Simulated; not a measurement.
# The InAs/GaSb superlattice along [001]: levels across the interface

Wanted: how the levels line up in the InAs/GaSb superlattice along [001]. Spin–orbit coupling is left out of the bands throughout.

Main program and level: unnamed code; DFT, LDA, plane-wave PAW, default files, scalar-relativistic.

### Step 1. Starting point

The cell holds 16 atoms: 4 In, 4 As, 4 Ga and 4 Sb. Cell: a = 4.268 Å, b = 4.268 Å, c = 24.151 Å, α = 90.0°, β = 90.0°, γ = 90.0°. It derives from InAs and GaSb. How the cell was made: superlattice; lower half InAs; upper half GaSb; 8 atomic planes a side; in-plane lattice 6.036 Å as the cubic edge. The structure's axis is c.

### Step 2. Bands by layer

The main run: states along the in-plane path, weighed by the side they lie on, with the projected DOS and the planar potential.

input.yaml

```yaml
crystal:
  lattice:
    - [4.2680965312, 0.0, 0.0]
    - [0.0, 4.2680965312, 0.0]
    - [0.0, 0.0, 24.1513963532]
  atoms:
    - { symbol: In, position: [0.0, 0.0, 0.0017956336] }
    - { symbol: As, position: [0.5, 0.0, 0.0638323353] }
    - { symbol: In, position: [0.5, 0.5, 0.1264496069] }
    - { symbol: As, position: [0.0, 0.5, 0.1885203549] }
    - { symbol: In, position: [0.0, 0.0, 0.2509156054] }
    - { symbol: As, position: [0.5, 0.0, 0.31306141] }
    - { symbol: In, position: [0.5, 0.5, 0.3752675596] }
    - { symbol: As, position: [0.0, 0.5, 0.438016417] }
    - { symbol: Ga, position: [0.0, 0.0, 0.491698886] }
    - { symbol: Sb, position: [0.5, 0.0, 0.5542615422] }
    - { symbol: Ga, position: [0.5, 0.5, 0.6167213926] }
    - { symbol: Sb, position: [0.0, 0.5, 0.6793589826] }
    - { symbol: Ga, position: [0.0, 0.0, 0.7420728677] }
    - { symbol: Sb, position: [0.5, 0.0, 0.804631038] }
    - { symbol: Ga, position: [0.5, 0.5, 0.8675799666] }
    - { symbol: Sb, position: [0.0, 0.5, 0.9295611952] }
kpoints:
  mp_grid: { grid: [6, 6, 1] }
scf:
  occupations: { method: fermi_dirac, width: 0.02 }
  n_extra_bands: 22
hamiltonian:
  xc: lda
  pseudopotentials: { kind: paw }
output:
  forces: true
  stress: true
  write_potential: true
  volumetric_format: []
  dos:
    projected: true
    de: 0.05
    e_range: [-30, 12]
    nscf_kmesh: { grid: [10, 10, 2] }
    method: { smearing: { sigma: 0.1, scheme: gaussian } }
  eigenstates:
    kpoints:
      - [0.5, 0.5, 0.0]
      - [0.46428571, 0.46428571, 0.0]
      - [0.42857143, 0.42857143, 0.0]
      - [0.39285714, 0.39285714, 0.0]
      - [0.35714286, 0.35714286, 0.0]
      - [0.32142857, 0.32142857, 0.0]
      # [... 26 more points ...]
      - [0.5, 0.4, 0.0]
      - [0.5, 0.45, 0.0]
    e_range: [-8.0, 6.0]
    unfold:
      supercell_matrix: [[1, 0, 0], [0, 1, 0], [0, 0, 1]]
      layers: { axis: 3, edges: [0.12486, 0.30648, 0.62311, 0.80648] }
```

The run is started by

```sh
$ dft run input.yaml --threads 2 --pin off --max-ram 8192MiB --backend cpu --events-out ev --progress --plain --runs-dir out
```

Numbers of over 12 decimals in the logs are rounded to 6 here.

What it wrote:

```text
scf.n_extra_bands = 22 over 112 filled bands (N_el = 224.0): the run solves 134 bands
Engine: dft, x86_64-unknown-linux-gnu
Pseudopotentials: kind: paw
Pseudopotential: In, paw, valence charge 13, recommended cutoff 420 eV (normal), In.paw
Pseudopotential: As, paw, valence charge 15, recommended cutoff 420 eV (normal), As.paw
Pseudopotential: Ga, paw, valence charge 13, recommended cutoff 420 eV (normal), Ga.paw
Pseudopotential: Sb, paw, valence charge 15, recommended cutoff 420 eV (normal), Sb.paw
Functional definition: SPW92
  exchange = slater_x
  correlation = pw_c
Crystal: 16 atoms, lattice volume = 439.957 Å³
Basis set: ecut = 420 eV, 8553 PW (Γ)
Bands: 134, of which v1, the nominal top of the filled ones, is band 112 counted from 1 (111 counted from 0)
Symmetry: 4 space group operations
Space group: Pmm2 (ITA 25), of the structure as read, at distance tolerance 7.6e-5 Å
k-points: 16 of 36
Non-local potential: In, projectors of the file, l = 0: 2, l = 1: 2, l = 2: 2, l = 3: 2
Non-local potential: As, projectors of the file, l = 0: 2, l = 1: 2, l = 2: 3, l = 3: 1
Non-local potential: Ga, projectors of the file, l = 0: 2, l = 1: 2, l = 2: 3, l = 3: 1
Non-local potential: Sb, projectors of the file, l = 0: 2, l = 1: 2, l = 2: 2, l = 3: 2
PAW form: soft (Blöchl's): semilocal exchange-correlation on the pseudo side does not see the compensation charge
PAW frozen core: In, regenerated for the run's functional, and the local potential with it (the file was generated under x = pbe(κ = 0.804, μ = 0.219515), c = pbe(β = 0.066725))
PAW frozen core: As, regenerated for the run's functional, and the local potential with it (the file was generated under x = pbe(κ = 0.804, μ = 0.219515), c = pbe(β = 0.066725))
PAW frozen core: Ga, regenerated for the run's functional, and the local potential with it (the file was generated under x = pbe(κ = 0.804, μ = 0.219515), c = pbe(β = 0.066725))
PAW frozen core: Sb, regenerated for the run's functional, and the local potential with it (the file was generated under x = pbe(κ = 0.804, μ = 0.219515), c = pbe(β = 0.066725))
PAW one-centre angular grid: In, 590 points (default); XC on 64 Gauss nodes
PAW one-centre angular grid: As, 590 points (default); XC on 64 Gauss nodes
PAW one-centre angular grid: Ga, 590 points (default); XC on 64 Gauss nodes
PAW one-centre angular grid: Sb, 590 points (default); XC on 64 Gauss nodes
Initial density: superposition of atomic densities (neutral atoms: chi_scale 0, normalization atom), corrected by the library's trained network
Initial wavefunctions: pseudopotential atomic-orbital guess
Functional: x = slater, c = lda
SCF iter   1: F=—  HF=-81097.074969 eV  |F-HF|=—  |Δ(HF+E_count)|=         —  Δρ=6.61e-3  dr2=1.34e-1  ethr=1.77e-3  ⟨swp⟩=6.1  Hψ=8741  notcnv=0  defer=9
preconditioner: auto → LDOS  [insulator: Δε(μ)=0.093 eV  Ē_g=13.746 eV  σ=0.020 eV  W_gap=0.80  n_scr=114 (ndim 8)  ℏωp=21.2 eV  f_vac=0.090  D(μ)=0.73/eV (n_scr^D=4)  ε∞_Penn≈3.4  β→1.0]
SCF iter   2: F=—  HF=-81097.061910 eV  |F-HF|=—  |Δ(HF+E_count)|=   1.31e-2  Δρ=3.54e-3  dr2=7.16e-2  ethr=5.99e-5  ⟨swp⟩=3.0  Hψ=4505  notcnv=0  defer=235
SCF iter   3: F=—  HF=-81097.032697 eV  |F-HF|=—  |Δ(HF+E_count)|=   2.92e-2  Δρ=6.07e-4  dr2=3.67e-3  ethr=3.20e-5  ⟨swp⟩=3.2  Hψ=3930  notcnv=0  defer=235
SCF iter   4: F=—  HF=-81097.031851 eV  |F-HF|=—  |Δ(HF+E_count)|=   8.46e-4  Δρ=2.59e-4  dr2=1.73e-3  ethr=1.64e-6  ⟨swp⟩=2.0  Hψ=3852  notcnv=0  defer=235
SCF iter   5: F=—  HF=-81097.031521 eV  |F-HF|=—  |Δ(HF+E_count)|=   3.31e-4  Δρ=5.47e-5  dr2=3.25e-5  ethr=7.75e-7  ⟨swp⟩=2.0  Hψ=2248  notcnv=0  defer=235
SCF iter   6: F=—  HF=-81097.031557 eV  |F-HF|=—  |Δ(HF+E_count)|=   3.66e-5  Δρ=1.39e-5  dr2=1.75e-6  ethr=1.45e-8  ⟨swp⟩=2.0  Hψ=3891  notcnv=0  defer=235
SCF iter   7: F=—  HF=-81097.031557 eV  |F-HF|=—  |Δ(HF+E_count)|=   2.02e-7  Δρ=6.22e-6  dr2=4.22e-7  ethr=7.83e-10  ⟨swp⟩=2.0  Hψ=3716  notcnv=0  defer=235
SCF iter   8: F=-81097.031557 eV  HF=-81097.031557 eV  |F-HF|=3.57e-8  |Δ(HF+E_count)|=   4.16e-8  Δρ=2.35e-6  dr2=4.89e-8  ethr=4.46e-11  ⟨swp⟩=13.0  Hψ=16332  notcnv=0
SCF 1 converged in 8 iterations: F = -81097.031557 eV  dr2 = 4.89e-8
  greatest PAW one-centre occupation: 0.999 electrons in one spin orbital (limit 2), on the As atom at site 7 (counted from 0), in its partial waves of l = 2
NSCF: frozen V_eff on 72 k-points
NSCF: frozen V_eff on 34 k-points
SCF converged after 8 iterations
Free energy (F): -81097.031557 eV
Harris-Foulkes:  -81097.031557 eV  (|F-HF|=3.57e-8)
Internal energy: -81097.030446 eV  (E = F + TS)
E sigma→0 (E₀):  -81097.031001 eV
Entropy (-TS):   -0.001111 eV (-0.069 meV/atom)
Fermi energy:    7.904959 eV
--- Per-component energies (eV) ---
  E_band       = -2314.821671
  E_kinetic    = 2696.696719
  E_local      = -28804.955967  (includes V_loc(G=0)·N_el)
  E_nonlocal   = 1993.236181
  E_hartree    = 13550.030496
  E_xc         = -1998.556841
  E_vxc        = -1349.022279  (∫ρ·V_xc dr)
  E_paw        = -48438.727643  (= ΣΔE_a)
  E_vpaw       = -3950.848200  (= ΣTr[D̂ρ^β])
  E_aug_tail   = -0.000348  (compensation charges beyond the density's cutoff)
  E_ewald      = -20113.341322
  E_core_change = 18.588280  (= ΣΔE_core)
  E_smearing   = -0.001111  (= −TS)
  E_closure    = -0.000000  (closes the sum)
  Σ components = -81097.031557   (vs F -81097.031557, Δ=0.00e0)
--- Forces (eV/Å), atoms counted from 1 ---
  atom   1  In     0.00000000     0.00000000    -0.00329425
  atom   2  As     0.00000000     0.00000000     0.00189864
  atom   3  In     0.00000000     0.00000000    -0.00141170
  atom   4  As     0.00000000     0.00000000     0.00128798
  atom   5  In     0.00000000     0.00000000    -0.00395035
  atom   6  As     0.00000000     0.00000000    -0.00059901
  atom   7  In     0.00000000     0.00000000    -0.00015775
  atom   8  As     0.00000000     0.00000000     0.00207069
  atom   9  Ga     0.00000000     0.00000000    -0.00552044
  atom  10  Sb     0.00000000     0.00000000     0.00257601
  atom  11  Ga     0.00000000     0.00000000    -0.00166955
  atom  12  Sb     0.00000000     0.00000000     0.00399180
  atom  13  Ga     0.00000000     0.00000000    -0.00048181
  atom  14  Sb     0.00000000     0.00000000     0.00043172
  atom  15  Ga     0.00000000     0.00000000     0.00090645
  atom  16  Sb     0.00000000     0.00000000     0.00391504
  max |Σ_I F_I| component: 6.54e-6 eV/Å
--- Stress (GPa, compression-positive) ---
        0.269471       0.000000       0.000000
        0.000000      -0.041249       0.000000
        0.000000       0.000000       0.009920
  P = ⅓ Tr σ = 0.0794 GPa (0.794 kbar)
--- Band table (eV; the first three rows and the last of 16) ---
  k-point 0: bands = [... 108 lower, 7.1826, 7.5398, 7.7385, 7.8279, 7.9398, 8.7592, 8.8017, 8.9497, ... 18 higher]
  k-point 1: bands = [... 108 lower, 7.1535, 7.2447, 7.3401, 7.7098, 8.8105, 8.9586, 9.1227, 9.2153, ... 18 higher]
  k-point 2: bands = [... 108 lower, 6.6912, 6.9468, 7.0429, 7.3056, 8.7031, 8.7425, 9.0369, 9.0622, ... 18 higher]
  k-point 15: bands = [... 108 lower, 5.2360, 5.2390, 5.2401, 5.2506, 9.0019, 9.0200, 9.0256, 9.0618, ... 18 higher]
```

The job ended after 5.9 min (2 threads of Intel Xeon at 2.80GHz (Skylake/Cascade Lake), shared host; peak memory 2.5 GiB).

The column dr2 measures how far the density is from self-consistency, as an energy; F and HF (Harris–Foulkes) agree once it is small.

Numbers from this step:

| Quantity | Value |
| --- | --- |
| free energy | -81097.0316 eV |
| energy at zero smearing | -81097.0310 eV |
| smearing term TS | 0.001111 eV |
| Fermi energy | 7.905 eV |
| symmetry operations | 4 |
| pressure | 0.07938 GPa |
| zero of energy | valence-band maximum |
| share of occupied states in no projected shell | 0.0016 of the occupied states in the window |

A(k,E), total over k along the path and E. Zero: top of the filled bands on the mesh.

Ten even steps from '_' (0.2 eV⁻¹) to '@' (12.4 eV⁻¹), each cell a mean:
```
::::..::..__::::==----==--::::::----++****************++======::::::::
__..--::..::::::==**==----------==++**--::..........--==--::--++--..__
..::::--++====++--++**++============::____________..::::----::::----..
##++====++++++======++++====--====--::::::::::::::::::::--==--::::==##
::--====--::....::::--==++++++++==----==----::::------======++++++--::
----::::......______..::--======------::::--::::::..::..____..::------
________________________..::::::::....::::::::::..::__________________
______________________....::--::::..........__....____________________
__________________::::--============----::::........__________________
____________..::====--------------::----======++++==--..______________
________..::====--------==========----==++****++==++**++==::__________
....::--****==------::====++++++========----::--==--==++++**++--::....
##%%@@##==----::::==++++**++++++**==--::....::::::--==++++==++%%@@%%##
@@%%++====----====++++==::......::==----::::....::::::--++****++**%%@@
::::--====----------::______..____..::::::....____________..::----::::
__________....::::..__..............__::....__________________________
__________..::::........__________....__......________________________
________::::::::::..__________________::....::..::::::......__________
::::--------::::........................::------==============--::::::
--------::::::........______________....::::--------------======------
----::::....________________________________________________..::------
______________________________________________________________________
```
Columns: k along the path (Å⁻¹) from 0 to 2.51; rows upwards: E (eV) from -7.65 to 4.03.

A(k,E), InAs middle over k along the path and E. Zero: top of the filled bands on the mesh.

Ten even steps from '_' (0.03 eV⁻¹) to '@' (2.32 eV⁻¹), each cell a mean:
```
--::..::....::--==::--====--::::--==++**====------==**++======::::::--
__..--::..::::..==**==::::--::----==++::....______..::----::--++--..__
::----==++====++--==**==----::----==..____________....::==----::==--::
##++======++++====--==**++======++::................::::--====::::++##
::--==--::::......::::--++******==--====--::::::------------==++==--::
::::::....__________..::::------::::::..::--::::::......____....::::::
________________________............................__________________
______________________....::::::....__________________________________
__________________..::------==--------::....__________________________
______________::--==------==--==----==========++++--::..______________
________..::====----------------==----==++**##****####==--..__________
....::--****++==----::--==++++++==++======--::------==**++**++--......
**##%%##++------::==++++**++++++**----......::::::::--==++++++%%%%##**
@@%%**==================::......::==----::::........::::==****++**%%@@
::::------------::--::______..____..--::::....____________..::::::::::
____________..::::..__..::......::..__::....__________________________
__________..::::....::..__________..::....::..________________________
______..::--::::::..______......____..::::..::::--::::::::....________
----==++==----::::::::::::::..::::::::::--====++++++++****##****==----
++++==::::......______________________........::::::........::--==++++
______________________________________________________________________
______________________________________________________________________
```
Columns: k along the path (Å⁻¹) from 0 to 2.51; rows upwards: E (eV) from -7.65 to 4.03.

A(k,E), GaSb middle over k along the path and E. Zero: top of the filled bands on the mesh.

Ten even steps from '_' (0.05 eV⁻¹) to '@' (2.23 eV⁻¹), each cell a mean:
```
::::......__..::++====--::::::::::--==####%%@@@@@@%%%%**======--::::::
__..--..__::::::++##++==--------==**%%==--::......::==++--::::==::..__
..::::--======++--++****++++++++++++::________......::::----::::--::..
**==--======++------**++==----------................::::--==--....==**
::--====----..::::::--****======++========--::----------==++++**++--::
====--::::....________::==**++++====--::::::::::::......__....--======
________________________..::--::::..................__________________
______________________..::--==--::........______..____________________
________________..::----============----::::......____________________
____________..::====--::----::--::::----====++**##++::..______________
________..::====--::----==--==--==----==++****====**##++==::..________
....::==****==----::::====++++++==++====--::..::::::--++++****--::....
####%%##==----::::==++++**++++++**----......::::::::--==++==++##@@%%##
@@%%++==------====++++==........::==----::........::::::==****++**%%@@
::--==========------..______________::::::....____________..::------::
________......::::..__..............__::....__________________________
____________::..__......__________....__......________________________
__________::........__________________......::..........______________
______..--::::............................::::--========--::..________
..::====--::::::..........______......::----==++======++++**##**--::..
****==--::::......________________________________________....--++****
....________________________________________________________________..
```
Columns: k along the path (Å⁻¹) from 0 to 2.51; rows upwards: E (eV) from -7.65 to 4.03.

(Part 1 of 3 ends here.)

[Logs are printed without paths, hosts, clocks, repeated set-up lines and the standing remarks that a program may print on its own settings, such as how far it seeks lower states.]

[Hosts, paths, dates, database ids (printed as entryN), source tags and the programs' standing remarks are cut or masked in the printed files.]

[Maps of the electrostatic potential energy from the program leave out the sawtooth potential of an applied field or a dipole correction, so their vacuum need not be flat; work functions include it.]
